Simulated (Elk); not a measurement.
# Bands of CrSBr in the lowest magnetic state tried

Aim: the bands and densities of states of CrSBr in the lowest state of several starts.

Calculated with Elk 11.2.3 (patched build); PBE with U = 3.50 eV on Cr d; all-electron APW+lo, Dirac cores, scalar-relativistic bands.

## 1. Starting point

It takes space group Pmmn (No. 59, orthorhombic). The conventional cell has a = 3.540 Å, b = 4.755 Å, c = 8.394 Å, α = 90.00°, β = 90.00°, γ = 90.00°. Nearest to Cr lie 4 S at 2.39 to 2.42 Å and 2 Br at 2.51 Å. S has 4 Cr at 2.39 to 2.42 Å nearest. Nearest to Br lie 2 Cr at 2.51 Å. Farther neighbours and most contacts between anions are not listed.

Coordinates:

```cif
data_structure
_symmetry_space_group_name_H-M 'Pmmn:1'
_symmetry_Int_Tables_number 59
_cell_length_a 3.5405
_cell_length_b 4.7555
_cell_length_c 8.3940
_cell_angle_alpha 90.000
_cell_angle_beta 90.000
_cell_angle_gamma 90.000
_cell_volume 141.33
loop_
_atom_site_label
_atom_site_type_symbol
_atom_site_symmetry_multiplicity
_atom_site_Wyckoff_symbol
_atom_site_fract_x
_atom_site_fract_y
_atom_site_fract_z
_atom_site_occupancy
Cr1 Cr 2 b 0.50000 0.00000 0.87874 1
S1 S 2 a 0.50000 0.50000 0.92950 1
Br1 Br 2 a 0.00000 0.00000 0.66596 1
```

The cell comes from a database of computed structures and need not be the stable phase.

## 2. Ground-state run

Bands and densities of states are read from a converged potential, so the magnetic state comes first.

This is the lowest of the starts that converged (ferro ++).

The last three numbers of an atom's line are a seed field in its sphere. It points against the wanted moment and shrinks by the factor reducebf each loop.

Input file elk.in:

```
tasks
  0

xctype
  20

rgkmax
  7.0

nempty
  8

swidth
  0.003675

reducebf
  0.6

epsengy
  1e-05

maxscl
  100

lmaxi
  3

spinpol
  .true.

sppath
  './'

avec
  6.69049246085 0.00000000000 0.00000000000
  0.00000000000 8.98653938987 0.00000000000
  0.00000000000 0.00000000000 15.86244112001

atoms
  3
  'Cr.in'
  2
  0.5000000000 0.0000000000 0.8787434000   0.000000 0.000000 -0.300000
  0.0000000000 0.5000000000 0.1212566000   0.000000 0.000000 -0.300000
  'S.in'
  2
  0.5000000000 0.5000000000 0.9295014300   0.000000 0.000000 0.000000
  0.0000000000 0.0000000000 0.0704985700   0.000000 0.000000 0.000000
  'Br.in'
  2
  0.0000000000 0.0000000000 0.6659578600   0.000000 0.000000 0.000000
  0.5000000000 0.5000000000 0.3340421400   0.000000 0.000000 0.000000

ngridk
  8 6 4

dft+u
  1 1
  1 2 0.128623 0.000000
```

Run with:

```
> OMP_NUM_THREADS=4 elk
```

Numbers of over 12 decimals in the logs are rounded to 6 here.

Log:

```text
Warning(init1): few empty states an atom for a second variation :    8.000000000
 they are its basis, with spin, DFT+U, afieldc (12 by default), in Hartree-Fock and RDMFT; 30 and more for pressures
Warning(gndstate): core states of species 2 leak from the muffin-tin :   0.1066851255E-03
Warning(gndstate): forces or DFT+U at lmaxo under 8 : 6
  [figures from our tests cut]: type lmaxo 8 and lmaxapw 10

--- INFO.OUT ---
┌─────────────────────────┐
│ Elk code version 11.2.3 │
└─────────────────────────┘

All units are atomic (Hartree, Bohr, etc.)

┌─────────────────────────────────────────────────┐
│ Ground-state run starting from atomic densities │
└─────────────────────────────────────────────────┘

Lattice vectors :
   6.690492461       0.000000000       0.000000000
   0.000000000       8.986539390       0.000000000
   0.000000000       0.000000000       15.86244112

Species : 1 (Cr)
 parameters loaded from : Cr.in
 name : chromium
 nuclear charge    :   -24.00000000
 electronic charge :    24.00000000
 atomic mass :    94783.09202
 muffin-tin radius :    2.317752789
 number of radial points in muffin-tin :    993
 inner part over the whole radius :   0.9960200686E-02
 number on inner part of muffin-tin    :    699
 approximate nuclear radius :   0.6987106690E-04
 number of mesh points to nuclear radius :    329
 atomic positions (lattice), magnetic fields (Cartesian) :
  1 :   0.25000000  0.25000000  0.37874340    0.00000000  0.00000000 -0.30000000
  2 :  -0.25000000 -0.25000000 -0.37874340    0.00000000  0.00000000 -0.30000000

Species : 2 (S)
 parameters loaded from : S.in
 name : sulphur
 nuclear charge    :   -16.00000000
 electronic charge :    16.00000000
 atomic mass :    58450.91931
 muffin-tin radius :    2.138473664
 number of radial points in muffin-tin :    793
 inner part over the whole radius :   0.9975579363E-02
 number on inner part of muffin-tin    :    554
 approximate nuclear radius :   0.6195814986E-04
 number of mesh points to nuclear radius :    251
 atomic positions (lattice), magnetic fields (Cartesian) :
  1 :   0.25000000 -0.25000000  0.42950143    0.00000000  0.00000000  0.00000000
  2 :  -0.25000000  0.25000000 -0.42950143    0.00000000  0.00000000  0.00000000

Species : 3 (Br)
 parameters loaded from : Br.in
 name : bromine
 nuclear charge    :   -35.00000000
 electronic charge :    35.00000000
 atomic mass :    145656.0816
 muffin-tin radius :    2.384437191
 number of radial points in muffin-tin :    993
 inner part over the whole radius :   0.9952922933E-02
 number on inner part of muffin-tin    :    703
 approximate nuclear radius :   0.7858070945E-04
 number of mesh points to nuclear radius :    344
 atomic positions (lattice), magnetic fields (Cartesian) :
  1 :  -0.25000000  0.25000000  0.16595786    0.00000000  0.00000000  0.00000000
  2 :   0.25000000 -0.25000000 -0.16595786    0.00000000  0.00000000  0.00000000

Total number of atoms per unit cell :    6
Total muffin-tin volume :    299.8094807
 ratio of muffin-tin to unit cell volume :   0.3143581840

Spin treatment :
 spin-polarised
 global magnetic field (Cartesian) :    0.000000000       0.000000000       0.000000000
 collinear magnetisation in z-direction

Number of Bravais lattice symmetries :    8
Number of crystal symmetries         :    8
Crystal has inversion symmetry
Real symmetric eigensolver will be used

k-point grid :      8     6     4
k-point offset :    0.000000000       0.000000000       0.000000000
k-point set is reduced with full crystal symmetry group
Total number of k-points :       60

Muffin-tin radius times maximum |G+k| :    7.000000000
 using average radius
Maximum |G+k| for APW functions       :    3.069877587
Maximum (1/2)|G+k|²                   :    4.712074200
Maximum |G| for potential and density :    12.00000000
Constant for pseudocharge density :    7
 order of it for each species :   14  14  14
 order of it for pair densities of each species (exact exchange by exxq0 0: 14) :   10   8  11
Radial integration step length :    1

G-vector grid sizes :     27    35    63
Number of G-vectors :    27815

Maximum angular momentum used for
 APW functions            :    8
 outer part of muffin-tin :    6
 inner part of muffin-tin :    3

Number of empty states         :     48
Total number of valence states :    172
Total number of core states    :     76

Third-order local-orbitals added for an l without core states : T
Total number of local-orbitals :     96

Exchange-correlation functional :     20     0     0
 Perdew-Burke-Ernzerhof, Phys. Rev. Lett. 77, 3865 (1996)
 gradient requirement :    1
 generalised gradient approximation (GGA)

DFT+U calculation
 fully localised limit (FLL)
 see Phys. Rev. B 52, R5467 (1995)
 species : 1 (Cr), l = 2, U =   0.12862300, J =   0.00000000

Smearing type :    3
 Fermi-Dirac
Smearing width :   0.3675000000E-02
Effective electronic temperature (K) :    1160.473216

Mixing type :    3
 Broyden mixing, J. Phys. A: Math. Gen. 17, L317 (1984)

Kohn-Sham potential initialised from atomic data

┌──────────────────────────────┐
│ Self-consistent loop started │
└──────────────────────────────┘

┌─────────────────┐
│ Loop number : 1 │
└─────────────────┘

Energies :
 Fermi                       :     0.92478959652152E-01
 sum of occupied eigenvalues :     -4721.6128937124
 electron kinetic            :      8262.4439707742
 core electron kinetic       :      7573.6374099144
 Coulomb                     :     -16044.051999110
 Coulomb potential           :     -12561.687628720
 nuclear-nuclear             :     -932.99802605190
 electron-nuclear            :     -17680.323946863
 Hartree                     :      2569.2699738049
 Madelung                    :     -9763.2081847495
 xc potential                :     -422.17068194908
 xc effective B-field        :    -0.235647
 external B-field            :      0.000000
 exchange                    :     -325.60205285083
 correlation                 :     -6.833324
 DFT+U                       :     0.218201
 electron entropic           :    -0.55753545256948E-02
 total energy                :     -8113.8307794136
 (external B-field energy excluded from total)

Density of states at Fermi energy :    121.1777762
 (states/Hartree/unit cell)

Estimated indirect band gap :   0.4697206854E-04
 from k-point 50 to k-point 29
Estimated direct band gap   :   0.2392218201E-02
 at k-point 42

Charges :
 core                        :    76.00000000
 valence                     :    74.00000000
 interstitial                :    9.995912249
 muffin-tins (core leakage)
  species : 1 (Cr)
   atom 1                    :    21.55509541     ( -0.2214565455E-06)
   atom 2                    :    21.55509541     ( -0.2214565455E-06)
  species : 2 (S)
   atom 1                    :    14.85066407     (  0.1051156713E-03)
   atom 2                    :    14.85066407     (  0.1051156713E-03)
  species : 3 (Br)
   atom 1                    :    33.59628439     (  0.2549739786E-04)
   atom 2                    :    33.59628439     (  0.2549739786E-04)
 total in muffin-tins        :    140.0040878
 total calculated charge     :    150.0000114
 total charge                :    150.0000000
 error                       :   0.1139088846E-04

Moments :
 interstitial                :   0.7310297811
 muffin-tins
  species : 1 (Cr)
   atom 1                    :    2.289874460
   atom 2                    :    2.289874460
  species : 2 (S)
   atom 1                    :   0.3318379878E-01
   atom 2                    :   0.3318379878E-01
  species : 3 (Br)
   atom 1                    :   0.3804987891E-01
   atom 2                    :   0.3804987891E-01
 total in muffin-tins        :    4.722216275
 total moment                :    5.453246056

[... earlier loops left out ...]

┌──────────────────┐
│ Loop number : 23 │
└──────────────────┘

Energies :
 Fermi                       :     0.116924
 sum of occupied eigenvalues :     -4709.5362944533
 electron kinetic            :      8273.1797244984
 core electron kinetic       :      7572.2660578024
 Coulomb                     :     -16053.380597090
 Coulomb potential           :     -12549.368372335
 nuclear-nuclear             :     -932.99802605190
 electron-nuclear            :     -17711.238883266
 Hartree                     :      2590.8563122276
 Madelung                    :     -9778.6964109225
 xc potential                :     -432.95226372189
 xc effective B-field        :    -0.395382
 external B-field            :      0.000000
 exchange                    :     -326.78397267159
 correlation                 :     -6.834782
 DFT+U                       :     0.352570
 electron entropic           :    -0.41327935606303E-04
 total energy                :     -8113.4670988871
 (external B-field energy excluded from total)

Density of states at Fermi energy :   0.4280098444
 (states/Hartree/unit cell)

Estimated indirect band gap :   0.3611437602E-01
 from k-point 1 to k-point 25
Estimated direct band gap   :   0.3878572321E-01
 at k-point 1

Charges :
 core                        :    76.00000000
 valence                     :    74.00000000
 interstitial                :    9.321338835
 muffin-tins (core leakage)
  species : 1 (Cr)
   atom 1                    :    22.42400896     ( -0.2214592474E-06)
   atom 2                    :    22.42400896     ( -0.2214592474E-06)
  species : 2 (S)
   atom 1                    :    14.43129238     (  0.1066851255E-03)
   atom 2                    :    14.43129238     (  0.1066851255E-03)
  species : 3 (Br)
   atom 1                    :    33.48402924     (  0.2561645724E-04)
   atom 2                    :    33.48402924     (  0.2561645724E-04)
 total in muffin-tins        :    140.6786612
 total calculated charge     :    150.0002966
 total charge                :    150.0000000
 error                       :   0.2966097467E-03

Moments :
 interstitial                :   0.3571809544
 muffin-tins
  species : 1 (Cr)
   atom 1                    :    3.019438948
   atom 2                    :    3.019438948
  species : 2 (S)
   atom 1                    :  -0.1596485567
   atom 2                    :  -0.1596485567
  species : 3 (Br)
   atom 1                    :  -0.3844004071E-01
   atom 2                    :  -0.3844004071E-01
 total in muffin-tins        :    5.642700700
 total moment                :    5.999881655

┌──────────────────────────────┐
│ Self-consistent loop stopped │
└──────────────────────────────┘

Warning : core states of species 2 leak from the muffin-tin :   0.1066851255E-03

Warning : forces or DFT+U at lmaxo under 8 : 6

Wrote STATE.OUT
```

Elapsed: 14 min, on 4 threads of Arm Neoverse V1, shared host; peak memory 0.53 GiB; 54 min of CPU time.

Spin moment in the muffin-tin sphere by atom:

| atom | spin moment in the muffin-tin sphere (μB) |
| --- | --- |
| Cr1 | 3.02 |
| Cr2 | 3.02 |
| S3 | -0.16 |
| S4 | -0.16 |
| Br5 | -0.04 |
| Br6 | -0.04 |

This step gave:

- density of states at the Fermi level: 0.01573 states/eV/cell
- moment between the spheres: 0.3572 μB
- magnetization: 6.000 μB
- final state: ferromagnetic

## 3. Levels along a path and on the mesh

The potential is kept. Point names follow a standard table for this cell's lattice and can differ from other conventions. The density of states is interpolated from the levels on the mesh (so its value at the Fermi level can differ from the smeared one of the ground-state run), and the bands are solved anew along a path of special points.

Edit elk.in of step 2 so:

```diff
@@ -1,3 +1,7 @@
 tasks
-  0
+  10
+  20
+  15
+  33
+  73
 
@@ -42,4 +46,4 @@
   2
-  0.5000000000 0.0000000000 0.8787434000   0.000000 0.000000 -0.300000
-  0.0000000000 0.5000000000 0.1212566000   0.000000 0.000000 -0.300000
+  0.5000000000 0.0000000000 0.8787434000   0.000000 0.000000 -0.000300
+  0.0000000000 0.5000000000 0.1212566000   0.000000 0.000000 -0.000300
   'S.in'
@@ -59 +63,22 @@
   1 2 0.128623 0.000000
+
+wplot
+  300 60 1
+  -0.35000 0.25000
+
+plot1d
+  7 84
+  0.00000000 0.00000000 0.00000000
+  0.50000000 0.00000000 0.00000000
+  0.50000000 0.50000000 0.00000000
+  0.00000000 0.50000000 0.00000000
+  0.00000000 0.00000000 0.00000000
+  0.00000000 0.00000000 0.50000000
+  0.50000000 0.00000000 0.50000000
+
+plot3d
+  0 0 0
+  1 0 0
+  0 1 0
+  0 0 1
+  18 24 42
```

Run with:

```
> OMP_NUM_THREADS=4 elk
```

Log:

```text
┌─────────────────────────────────┐
│ Elk code version 11.2.3 started │
└─────────────────────────────────┘

Info(readinput): the functional depends on the density's gradient
 muffin-tin radial points multiplied by    2.00000
 (not where nrmtscf is given)

┌───────────────────┐
│ Current task : 10 │
└───────────────────┘
Info(checkmt): changed muffin-tin radius of species 1 (Cr) from   2.4000 to   2.3178
Info(checkmt): changed muffin-tin radius of species 2 (S) from   2.2000 to   2.1385
Info(checkmt): changed muffin-tin radius of species 3 (Br) from   2.4000 to   2.3844

Info(findsymcrys): atomic basis shift (lattice) :
  0.7500000000      0.2500000000      0.5000000000
See GEOMETRY.OUT for new atomic positions

Info(writedos):
 Total density of states written to TDOS.OUT

 Partial density of states written to PDOS_Sss_Aaaaa.OUT
 for all species and atoms

 Spin-quantisation axis :    0.000000000       0.000000000       1.000000000

 Eigenvalues of a random matrix symmetrised with the site
 symmetries in the Yₗₘ basis written to ELMIREP.OUT for all
 species and atoms. Degenerate eigenvalues correspond to
 irreducible representations of each site symmetry group

 Interstitial density of states written to IDOS.OUT

 Fermi energy is at zero in plots

 DOS units are states/Hartree/unit cell

┌───────────────────┐
│ Current task : 20 │
└───────────────────┘

Info(bandstr):
 Band structure plot written to BAND.OUT

 Fermi energy is at zero in plot

 Vertex location lines written to BANDLINES.OUT

┌───────────────────┐
│ Current task : 15 │
└───────────────────┘

Warning(init1): few empty states an atom for a second variation :    8.000000000
 they are its basis, with spin, DFT+U, afieldc (12 by default), in Hartree-Fock and RDMFT; 30 and more for pressures

Info(writelsj):
 muffin-tin L, S and J expectation values written to LSJ.OUT

┌───────────────────┐
│ Current task : 33 │
└───────────────────┘

Info(rhoplot): 3D density plot written to RHO3D.OUT

┌───────────────────┐
│ Current task : 73 │
└───────────────────┘

Info(vecplot):
 3D magnetisation density written to MAG3D.OUT

┌──────────────────┐
│ Elk code stopped │
└──────────────────┘
```

The job ended after 1.8 min (4 threads; peak memory 0.67 GiB).

Electronic bands along the path, in eV, zero at the Fermi level; # counts the bands kept:

| point | up #17 | up #18 | up #19 | up #20 | down #9 | down #10 | down #11 | down #12 |
| --- | --- | --- | --- | --- | --- | --- | --- | --- |
| Γ | -0.63 | -0.44 | 0.62 | 0.65 | -1.99 | -1.16 | -0.68 | -0.60 |
| 0.53 of the way | -1.13 | -0.60 | 0.60 | 0.64 | -2.02 | -1.94 | -1.66 | -1.41 |
| X | -1.15 | -1.15 | 0.55 | 0.55 | -1.99 | -1.99 | -1.71 | -1.71 |
| 0.54 of the way | -1.37 | -1.37 | 1.70 | 1.70 | -2.08 | -2.08 | -1.70 | -1.70 |
| S | -1.47 | -1.47 | 1.98 | 1.98 | -2.36 | -2.36 | -1.74 | -1.74 |
| halfway | -1.28 | -1.28 | 1.50 | 1.51 | -1.94 | -1.94 | -1.69 | -1.69 |
| Y | -1.13 | -1.13 | 2.11 | 2.11 | -1.65 | -1.65 | -1.53 | -1.53 |
| 0.54 of the way | -0.94 | -0.71 | 1.26 | 1.97 | -1.93 | -1.65 | -1.23 | -1.01 |
| Γ | -0.63 | -0.44 | 0.62 | 0.65 | -1.99 | -1.16 | -0.68 | -0.60 |
| halfway | -0.68 | -0.48 | 0.57 | 0.69 | -1.92 | -1.43 | -0.73 | -0.62 |
| Z | -0.64 | -0.63 | 0.55 | 0.70 | -1.86 | -1.80 | -0.79 | -0.65 |
| halfway | -0.88 | -0.74 | 0.65 | 0.65 | -1.76 | -1.72 | -1.62 | -1.41 |
| U | -1.13 | -1.13 | 0.55 | 0.55 | -1.97 | -1.97 | -1.72 | -1.72 |

The density of states has structure finer than the step of the table below, so its rows give means over 0.5 eV, whole bins alone (the curve runs from -9.52 to 6.75 eV). Peaks (eV: height): up -3.10: 6.90, -2.67: 6.95, -1.41: 5.97, 1.80: 4.58; down -2.67: 5.40, -1.63: 4.64, 3.37: 7.51, 3.97: 5.01; Cr1 d up -3.05: 1.61, -2.61: 2.05, -2.23: 1.02, 1.80: 1.26; Cr1 d down 3.37: 2.98, 3.97: 1.88; S3 p up -5.71: 0.376, -2.01: 0.424, -1.36: 0.357, 1.80: 0.373.

Table of density of states by energy, zero at the Fermi level; means over each step; 7 of 8 lines; values in states/eV/cell:

| energy (eV) | up | down | Cr1 d up | Cr1 d down | S3 p up | S3 p down | Br5 p up |
| --- | --- | --- | --- | --- | --- | --- | --- |
| -7.0 | 0 | 0 | 0 | 0 | 0 | 0 | 0 |
| -6.5 | 6.5e-4 | 0 | 4.7e-5 | 0 | 1.0e-4 | 0 | 1.6e-5 |
| -6.0 | 0.815 | 0 | 0.0681 | 0 | 0.127 | 0 | 0.0178 |
| -5.5 | 1.59 | 0.505 | 0.156 | 0.00864 | 0.240 | 0.0974 | 0.0371 |
| -5.0 | 1.64 | 1.72 | 0.206 | 0.0324 | 0.187 | 0.336 | 0.0863 |
| -4.5 | 3.17 | 1.71 | 0.423 | 0.0310 | 0.261 | 0.255 | 0.318 |
| -4.0 | 3.48 | 2.48 | 0.631 | 0.0570 | 0.238 | 0.264 | 0.352 |
| -3.5 | 3.26 | 2.40 | 0.649 | 0.0917 | 0.170 | 0.261 | 0.385 |
| -3.0 | 5.67 | 2.89 | 1.42 | 0.159 | 0.231 | 0.307 | 0.576 |
| -2.5 | 4.82 | 4.40 | 1.37 | 0.245 | 0.233 | 0.443 | 0.334 |
| -2.0 | 4.07 | 3.54 | 0.858 | 0.126 | 0.364 | 0.417 | 0.330 |
| -1.5 | 4.15 | 3.28 | 0.660 | 0.0887 | 0.274 | 0.459 | 0.649 |
| -1.0 | 2.94 | 1.05 | 0.317 | 0.0239 | 0.298 | 0.197 | 0.507 |
| -0.5 | 0.408 | 0.0239 | 0.0256 | 5.0e-4 | 0.0605 | 0.00578 | 0.0685 |
| 0.0 | 0 | 0 | 0 | 0 | 0 | 0 | 0 |
| 0.5 | 0.350 | 0 | 0.129 | 0 | 0.00987 | 0 | 0.00607 |
| 1.0 | 1.14 | 0 | 0.393 | 0 | 0.0470 | 0 | 0.0251 |
| 1.5 | 2.76 | 0 | 0.786 | 0 | 0.197 | 0 | 0.132 |
| 2.0 | 2.57 | 0.712 | 0.690 | 0.223 | 0.241 | 0.00711 | 0.126 |
| 2.5 | 1.18 | 3.65 | 0.294 | 1.27 | 0.163 | 0.0312 | 0.0250 |
| 3.0 | 0.00476 | 4.55 | 0.00118 | 1.71 | 7.1e-4 | 0.0462 | 8.2e-5 |
| 3.5 | 0 | 5.72 | 0 | 2.22 | 0 | 0.0901 | 0 |
| 4.0 | 0 | 4.43 | 0 | 1.64 | 0 | 0.176 | 0 |
| 4.5 | 0 | 0.933 | 0 | 0.324 | 0 | 0.0627 | 0 |
| 5.0 | 0.0541 | 2.7e-4 | 6.1e-4 | 0 | 6.4e-4 | 0 | 3.4e-4 |
| 5.5 | 0.638 | 0.0633 | 0.00543 | 8.5e-4 | 0.0120 | 9.1e-4 | 0.00726 |
| 6.0 | 1.69 | 0.605 | 0.0192 | 0.0110 | 0.0316 | 0.00886 | 0.0300 |

## 4. Results

```yaml
state: ferromagnetic
largest_moment: 3.02 μB
```

**Reading.** Right at the Fermi level (the table gives means over its steps) the density of states is 0 states/eV a cell for spin up and 0 for spin down: a gap in both channels. Within the window shown, the centres of the Cr1 d states of the two spins lie 4.4 eV apart, a rough measure of the splitting of the spins, to which the U adds. The state is the lowest of the starts that converged. These are Kohn–Sham levels without spin–orbit coupling. With a GGA and lmaxo under 10 this build's totals carry angular errors that reach some ten meV an atom in oxides, so smaller differences are in doubt.

[Logs and program files are shortened in this print: banners, set-up blocks, solver, clock and traceback lines can be left out without a mark of their own.]

[Logs are printed without paths, hosts, clocks, repeated set-up lines and the standing remarks that a program may print on its own settings, such as how far it seeks lower states.]

[Hosts, paths, dates, database ids (printed as entryN), source tags and the programs' standing remarks are cut or masked in the printed files.]

[Where a cell is said to come from a database of computed structures, the database is the Materials Project.]
